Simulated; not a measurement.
# Charge state +2 of I_N in Si3N4 (P6_3/m), part 2 of 2

Wanted: the geometry of I_N at charge +2 in Si3N4 (P6_3/m), and the states that it brings. We take a cell of 126 host atoms with 1 N taken out and 1 I put in.

Plane-wave PAW DFT, PBEsol; relaxation and single points of a defect supercell at fixed charge in a uniform background.

So far. Step 2 (Relaxation, PBEsol): Among the atoms that came to bonding distance: Si56–Si52 2.50 Å (from 3.00); Si56–N76 1.88 Å (from 3.09).

**3. Levels and charges at this geometry**

Level of this step: plane-wave PAW DFT, PBEsol; single point of a charged defect supercell on the structure relaxed with PBEsol; PAW set soft_1.

Defect states can disperse in a cell of this size, so the energy is taken again at a 2×2×2 shifted mesh, on the relaxed structure. This run also reports how far each state near the gap is spread.

The sampling is now a 2×2×2 shifted mesh.

qp2.point/input.yaml reads:

```yaml
crystal:
  checkpoint: "../qp2.relax.run"
  host: checkpoint
total_charge: 2
basis:
  ecutwfc: 420
  xc_grid: 2
hamiltonian:
  xc: pbesol
  pseudopotentials: { kind: paw, paw: { folder: soft_1 }, xc_functional: pbe }
kpoints:
  mp_grid: { grid: [2, 2, 2], shift: [0.5, 0.5, 0.5] }
scf:
  occupations: { method: fermi_dirac, width: 0.01 }
  max_iter: 100
output:
  forces: true
  eigenvalues: true
  charged_corrections:
    epsilon: [4.29, 4.29, 4.37]
    static_epsilon: [8.29, 8.29, 8.25]
    defect_position: [0.576408, 0.453208, 0.583333]
  eigenstates: { localisation: true }
  populations: true
  band_densities: [{ bands: [v1, v1] }, { bands: [c1, c1] }]
  write_density: true
  write_potential: true
  volumetric_format: npy
checkpoint:
  read: "../qp2.relax.run"
  write: "../qp2.point.run"
  compress: false
  write_wavefunctions: false
  write_every: 100000
```

Command:

```sh
dft run input.yaml --threads 4 --pin off --max-ram 15073MiB --backend cpu --events-out ev --progress --plain --runs-dir out
```

Numbers of over 12 decimals in the logs are rounded to 6 here.

The program printed:

```text
[...]
crystal.checkpoint: the structure is that of <dir>, a `relax` run, at its step 13: its result, under pbesol at a charge of 2 e; 126 atoms read, 0 with a starting moment; crystal.structure_sha256 for this input is
[...]
Crystal: 126 atoms, lattice volume = 1318.628 Å³
Basis set: ecut = 420 eV, 25805 PW (Γ), exchange–correlation on 180×180×120 points (8 copies of the dense FFT grid, shifted against one another)
Bands: 419, of which v1, the nominal top of the filled ones, is band 293 counted from 1 (292 counted from 0)
Symmetry: 1 space group operations
[...]
k-points: 4 of 8 (time reversal used)
[...]
iter 1 solved again at ethr=6.80e-8 eV; its pass at ethr=3.10e-3 eV (dr2=3.98e-4 eV) is discarded
[...]
SCF iter   4: F=-68030.219944 eV  HF=-68030.219944 eV  |F-HF|=1.53e-8  |Δ(HF+E_count)|=   2.27e-8  Δρ=1.15e-6  dr2=2.34e-8  ethr=1.71e-11  ⟨swp⟩=14.0  Hψ=12600  notcnv=0
SCF 1 converged in 4 iterations: F = -68030.219944 eV  dr2 = 2.34e-8
[...]
SCF converged after 4 iterations
Free energy (F): -68030.219944 eV
[...]
Internal energy: -68030.219944 eV  (E = F + TS)
E sigma→0 (E₀):  -68030.219944 eV
Fermi energy:    10.114814 eV
[...]
--- Forces (eV/Å), atoms counted from 1 ---
  atom   1  Si     0.00029429     0.00147390     0.00080183
  atom   2  Si     0.00073145    -0.00066104    -0.00190459
  [... 38 atoms left out ...]
  atom  41  N     -0.00168878     0.00069878    -0.00366631
  [... 14 atoms left out ...]
  atom  56  Si    -0.00690928    -0.00873027     0.00026568
  [... 2 atoms left out ...]
  atom  59  Si    -0.00391236    -0.00442993    -0.00067538
  [... 2 atoms left out ...]
  atom  62  N      0.00181221    -0.00269941    -0.00121137
  [... 3 atoms left out ...]
  atom  66  N     -0.00074661     0.00340109     0.00100770
  [... 16 atoms left out ...]
  atom  83  I      0.00452141    -0.01314893     0.00098912
  [... 17 atoms left out ...]
  atom 101  Si    -0.00442340    -0.00337306     0.00114728
  [... 6 atoms left out ...]
  atom 108  N     -0.00237301     0.00359015     0.00005462
  [... 14 atoms left out ...]
  atom 123  N      0.00390846    -0.00543929     0.00201345
  [... 1 atom left out ...]
  atom 125  N     -0.00150880    -0.00116972     0.00747897
  [... 1 atom left out ...]
  max |Σ_I F_I| component: 2.62e-5 eV/Å
[...]
F Makov-Payne    = n/a  (the rows are of the electrons' constant alone; dft place-levels tells what screens the charge)
[...]
--- Band table (eV) ---
[...]
[... further k-points left out ...]
--- Löwdin populations: 126 sites ---
  site symbol       q [e]
     0     Si      2.6252
     1     Si      2.6359
  [... 38 atoms left out ...]
    40      N      5.8809
  [... 14 atoms left out ...]
    55     Si      2.7655
  [... 2 atoms left out ...]
    58     Si      2.8577
  [... 2 atoms left out ...]
    61      N      5.8869
  [... 3 atoms left out ...]
    65      N      5.8812
  [... 16 atoms left out ...]
    82      I     16.3875
  [... 17 atoms left out ...]
   100     Si      2.8577
  [... 6 atoms left out ...]
   107      N      5.8812
  [... 14 atoms left out ...]
   122      N      5.9013
  [... 1 atom left out ...]
   124      N      5.8809
  [... 1 atom left out ...]
  spilling = 0.013915 (of n_electrons = 586.000000)
--- Band densities, each state counted as filled ---
  window                                       electrons  max residual (eV)  cut levels
  bands: [v1, v1]                               2.000000             2.7e-9           0
  bands: [c1, c1]                               2.000000             1.0e-4           0
```

The job ended after 3.7 min (4 threads of Arm Neoverse V1, shared host; peak memory 9 GiB).

Under PBEsol at a 2×2×2 shifted mesh the largest force component on this structure is 0.01 eV/Å.

From eigenstates.tsv, first k-point; energies on the run's zero. The participation number counts the atoms that a state is spread over, of 126; bands count from 0.

| spin | band | energy (eV) | occupation | participation | largest share on | share |
| --- | --- | --- | --- | --- | --- | --- |
| both | 287 | 7.884 | 2.00 | 27.3 | N23 | 0.08 |
| both | 288 | 7.944 | 2.00 | 43.2 | N22 | 0.06 |
| both | 289 | 8.005 | 2.00 | 33.1 | N106 | 0.09 |
| both | 290 | 8.104 | 2.00 | 50.4 | N105 | 0.07 |
| both | 291 | 8.169 | 2.00 | 26.7 | N63 | 0.09 |
| both | 292 | 8.257 | 2.00 | 29.5 | N19 | 0.08 |
| both | 293 | 11.959 | 0.00 | 9.1 | I83 | 0.22 |
| both | 294 | 12.083 | 0.00 | 20.3 | Si101 | 0.12 |
| both | 295 | 12.532 | 0.00 | 27.2 | I83 | 0.10 |
| both | 296 | 12.608 | 0.00 | 26.8 | Si56 | 0.12 |
| both | 297 | 12.851 | 0.00 | 81.9 | Si101 | 0.03 |

Under PBEsol at the first k-point of a 2×2×2 shifted mesh, the highest filled state is spread over 30 of 126 atoms, and the lowest empty one, 3.70 eV above it, is spread over 9 of 126 atoms.

Valence electrons by atom (Löwdin), nearest atoms first, with the excess over far atoms of the same element, which can also hold differences between inequivalent host sites (the log counts sites from 0):

| atom | distance from the centre (Å) | electrons | excess |
| --- | --- | --- | --- |
| I83 | 0.96 | 16.388 | - |
| Si101 | 2.05 | 2.858 | 0.226 |
| Si59 | 2.06 | 2.858 | 0.226 |
| Si56 | 2.73 | 2.766 | 0.134 |
| N108 | 2.89 | 5.881 | -0.017 |
| N66 | 2.90 | 5.881 | -0.017 |
| N125 | 2.93 | 5.881 | -0.017 |
| N62 | 2.93 | 5.887 | -0.011 |

Smooth density of the highest filled band in the ab plane at fractional z = 0.583, through the centre, with atoms of Si and N and I within 0.45 Å of it.

Values in units of 1e-2 Å⁻³, 13 rows by 16 columns, each cell a mean:
```
0.0 0.0 0.0 0.0 0.0 0.0 0.0 0.0 0.0 0.0 0.5 0.1 0.0 0.0 0.0 0.0
0.0 0.0 0.0 0.1 0.2 0.0 0.0 0.0 0.0 0.0 0.0 0.0 0.0 0.0 0.3 0.1
0.0 0.0 0.1 1.1 1.3 0.1 0.0 0.0 0.0 0.1 0.0 0.0 0.0 0.2 0.8 0.0
0.3 0.0 0.0 0.5 0.6 0.0 0.0 0.0 0.1 0.0 0.0 0.0 0.0 0.3 0.2 0.1
0.7 0.0 0.0 0.0 0.0 0.0 0.0 0.0 0.0 0.0 0.0 0.0 0.0 0.0 0.0 0.3
0.0 0.0 0.0 0.0 0.0 0.0 0.0 0.0 0.0 0.0 0.2 0.2 0.0 0.0 0.0 0.0
0.0 0.0 0.0 0.4 0.1 0.0 0.0 0.0 0.0 0.1 1.0 0.6 0.0 0.1 0.1 0.0
0.0 0.0 0.1 0.3 0.0 0.0 0.0 0.2 1.1 0.8 1.4 0.4 0.1 0.5 0.4 0.1
0.0 0.0 0.0 0.0 0.2 0.4 0.1 0.8 2.2 0.9 0.0 0.0 0.0 0.0 0.0 0.0
0.0 0.0 0.0 0.1 0.1 0.1 0.0 0.1 0.2 0.1 0.0 0.0 0.0 0.0 0.0 0.0
0.0 0.0 0.0 0.0 0.1 0.0 0.1 0.0 0.3 0.4 0.0 0.0 0.0 0.0 0.1 0.0
0.0 0.0 0.0 0.2 0.2 0.0 0.0 0.0 0.6 0.2 0.0 0.0 0.0 0.0 0.3 0.1
0.0 0.0 0.0 0.0 0.0 0.0 0.0 0.0 0.1 0.0 0.9 0.4 0.0 0.0 0.0 0.0
```
Columns run along a (13.2 Å), rows up along b (13.2 Å). Atoms in or near the plane, at fractional coordinates: Si at (0.02, 0.81), Si at (0.35, 0.47), Si at (0.69, 0.14), Si at (0.18, 0.21), Si at (0.53, 0.88), Si at (0.87, 0.56), Si at (0.12, 0.65), Si at (0.38, 0.24), Si at (0.79, 0.98), N at (0.01, 0.67), N at (0.32, 0.33), N at (0.67, 0.00), N at (0.21, 0.46), N at (0.55, 0.12) and more.

Smooth density of the lowest empty band in the ab plane at fractional z = 0.583, through the centre, with atoms of Si and N and I within 0.45 Å of it.

Values in units of 1e-2 Å⁻³, 13 rows by 16 columns, each cell a mean:
```
0.0 0.0 0.0 0.0 0.0 0.0 0.0 0.0 0.0 0.0 0.0 0.0 0.0 0.0 0.0 0.0
0.0 0.0 0.0 0.0 0.0 0.0 0.0 0.0 0.0 0.0 0.0 0.0 0.0 0.0 0.0 0.0
0.0 0.0 0.0 0.0 0.0 0.0 0.0 0.0 0.0 0.0 0.0 0.0 0.0 0.0 0.0 0.0
0.0 0.0 0.0 0.0 0.0 0.0 0.0 0.0 0.0 0.0 0.0 0.0 0.0 0.0 0.0 0.0
0.0 0.0 0.0 0.0 0.0 0.0 0.0 0.0 0.0 0.0 0.0 0.1 0.0 0.0 0.0 0.0
0.0 0.0 0.0 0.0 0.0 0.0 0.0 0.0 0.0 0.0 0.2 0.3 0.2 0.1 0.0 0.0
0.0 0.0 0.0 0.0 0.0 0.0 0.0 0.0 0.0 0.2 0.5 0.3 0.2 0.0 0.0 0.0
0.0 0.0 0.0 0.0 0.0 0.0 0.0 0.0 0.0 1.4 0.3 0.1 0.0 0.0 0.0 0.0
0.0 0.0 0.0 0.0 0.0 0.0 0.1 0.2 0.2 1.2 0.2 0.0 0.0 0.0 0.0 0.0
0.0 0.0 0.0 0.0 0.0 0.0 0.2 0.3 0.1 0.0 0.0 0.0 0.0 0.0 0.0 0.0
0.0 0.0 0.0 0.0 0.0 0.0 0.1 0.0 0.0 0.0 0.0 0.0 0.0 0.0 0.0 0.0
0.0 0.0 0.0 0.1 0.0 0.0 0.0 0.0 0.0 0.0 0.0 0.0 0.0 0.0 0.0 0.0
0.0 0.0 0.0 0.0 0.0 0.0 0.0 0.0 0.0 0.0 0.0 0.0 0.0 0.0 0.0 0.0
```
Columns run along a (13.2 Å), rows up along b (13.2 Å). Atoms in or near the plane, at fractional coordinates: Si at (0.02, 0.81), Si at (0.35, 0.47), Si at (0.69, 0.14), Si at (0.18, 0.21), Si at (0.53, 0.88), Si at (0.87, 0.56), Si at (0.12, 0.65), Si at (0.38, 0.24), Si at (0.79, 0.98), N at (0.01, 0.67), N at (0.32, 0.33), N at (0.67, 0.00), N at (0.21, 0.46), N at (0.55, 0.12) and more.

Electrostatic potential energy in the ab plane at fractional z = 0.583, through the centre, with atoms of Si and N and I within 0.45 Å of it. With pseudopotentials it is smooth inside the atoms' cores, unlike the true potential.

Ten even steps from '0' (-36 eV) to '9' (14 eV), each cell a mean:
```
9999999999999999999877621362452589999
9999999999999999986322578863246899999
8667899999999999852542689987889999999
3324799997678999732336899999999975676
5526899830069999865544799999988400252
2468998400499999996101799999987213652
4368755567999999995126999999999889876
0044332589999999998889999999999999872
2542633799999999999999999999999876651
8742357999999999999999999999997422368
9887889999998767899999999999873363489
9999999866874223799999988888862235799
9999986101524624899997433688887633599
9999983025622358999852331489997200599
9999998788765589998516842799996236899
9999999998610178887312237999999888999
9999998777301454577655789999999999999
9999863225654342378899999999999999999
9998625425752442689999999766789999999
9987313357763347899865775222689997568
9998656521378888987200542633799940038
9999886101699999985115732347999710389
9999997447999999998789875458865567999
9999999889999999999999840025332279999
```
Columns run along a (13.2 Å; values clipped at the 3rd and 97th percentile), rows up along b (13.2 Å). Atoms in or near the plane, at fractional coordinates: Si at (0.02, 0.81), Si at (0.35, 0.47), Si at (0.69, 0.14), Si at (0.18, 0.21), Si at (0.53, 0.88), Si at (0.87, 0.56), Si at (0.12, 0.65), Si at (0.38, 0.24), Si at (0.79, 0.98), N at (0.01, 0.67), N at (0.32, 0.33), N at (0.67, 0.00), N at (0.21, 0.46), N at (0.55, 0.12) and more.

From the caveats of place-levels on the PBEsol run of this state at a 2×2×2 shifted mesh, each cut to its opening words:

- charge +2: it parts from the run at its places by a charge that spreads by about 2.4 Å along one vector (1.5 Å or more is wide), by its potential at epsilon [4.29, 4.29, [...]
- charge +2: the far atoms show a dipole or second moment of the defect's charge, for which the correction takes or leaves out 0.108 eV: further moments aren't read, and [...]

**4. Summary of results**

```yaml
charge: +2
total_moment: none, the run has no spin polarisation
energy_gained_in_the_first_finished_relaxation_of_this_state_as_set_up: 29.97 eV, from the randomly displaced start
largest_displacement_from_the_ideal_sites: 1.00 Å
neighbours_of_i83: Si 2.40, Si 2.40, Si 2.59, N 2.70, N 2.70, N 2.90, N 2.90 Å
move_of_i83_off_its_site: 0.96 Å
highest_filled_state_at_the_first_k_point: spread over 30 of 126 atoms
lowest_empty_state_at_the_first_k_point: 3.70 eV above it, spread over 9 of 126 atoms
```

At charge +2 the cell relaxes by 29.97 eV from its start (a figure that depends in part on that start) in its first finished relaxation; after the last one (PBEsol) atoms stand up to 1.00 Å from the ideal sites; at the first k-point the highest filled state is spread over 30 of 126 atoms and the lowest empty one lies 3.70 eV above it. place-levels (PBEsol) holds charge +2 at 0 μB, and puts (+2/+1) at 2.55 eV above the valence top, with a gap of 4.19 eV. The energy fell by 29.969 eV from the randomly displaced start; against the sites as typed, Si56 ends farthest off, by 1.00 Å, once the mean shift is taken out. I83 ends 0.96 Å from where it was put, so the defect's name tells the start alone. Against a neutral run at the same places, place-levels reads the difference in charge as wide (2.43 Å where it is widest against the cell, wide from 1.51 Å); the carrier so read can be that of either run. What this leaves open: the images are only 8.7 Å apart; PBEsol makes the gap too small and tends to spread out bound carriers; spin–orbit coupling, which can matter with heavy atoms, is left out.

[Logs are printed without paths, hosts, clocks, repeated set-up lines and the standing remarks that a program may print on its own settings, such as how far it seeks lower states.]

[Hosts, paths, dates, database ids (printed as entryN), source tags and the programs' standing remarks are cut or masked in the printed files.]

[A defect's name tells the site on which it was built; relaxed atoms can leave that site.]

[For some hosts the program warned that the k-mesh of the response run may be too coarse for force constants and the static dielectric constant; such warnings are not shown here.]
